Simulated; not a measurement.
Two G0W0 runs on Diamond (Fd-3m, 2 atoms a cell).

Symmetry: Fd-3m, No. 227, cubic system. The conventional cell has a = 3.567 Å, b = 3.567 Å, c = 3.567 Å, α = 90.00°, β = 90.00°, γ = 90.00°. Nearest to C lie 4 C at 1.54 Å.

```xyz
2
Lattice="0.0000 1.7834 1.7834 1.7834 0.0000 1.7834 1.7834 1.7834 0.0000" Properties=species:S:1:pos:R:3 pbc="T T T"
C     0.0000    0.0000    0.0000
C     0.8917    0.8917    0.8917
```

The cell and positions come from the Crystallography Open Database and are kept as given unless a step says otherwise.

The first (start PBE, 8×8×8 mesh, 25 empty bands, screening to 300 eV, PAW set soft_1 files; 1 × NVIDIA H100 80GB HBM3 (shared by 6 runs) with 3 threads of AMD EPYC 7R13 (Zen 3), shared host) gave, on its mesh: starting gap 4.14 eV, G0W0 gap 5.46 eV, RPA ε∞ (mean) 5.57, 8.5 s.

**Question.** The second changes start from PBE to r2SCAN and screening cutoff (eV) from 300 to 100. What does it give?

It gave: starting gap 4.35 eV, G0W0 gap 5.40 eV, RPA ε∞ (mean) 5.55, 12 s. The G0W0 gap moves by −0.06 eV, +0.21 eV from the start and −0.27 eV from the correction. Σc changes by +0.20 eV at the valence top and +0.09 eV at the conduction bottom, and Σx − Vxc between them by −0.16 eV.

Limits: not at the basis limit.

[Paths, hosts, dates, memory and timing lines, banners, echoed tables and standing remarks are left out of the program output.]

[Logs are printed without paths, hosts, clocks, repeated set-up lines and the standing remarks that a program may print on its own settings, such as how far it seeks lower states.]

[Runs of the session that timed out or met a known fault of the program may be left out.]

[Cells called generated may have been cut or substituted from an entry of the Crystallography Open Database or the Materials Project.]

[Hosts, paths, dates, database ids (printed as entryN), source tags and the programs' standing remarks are cut or masked in the printed files.]
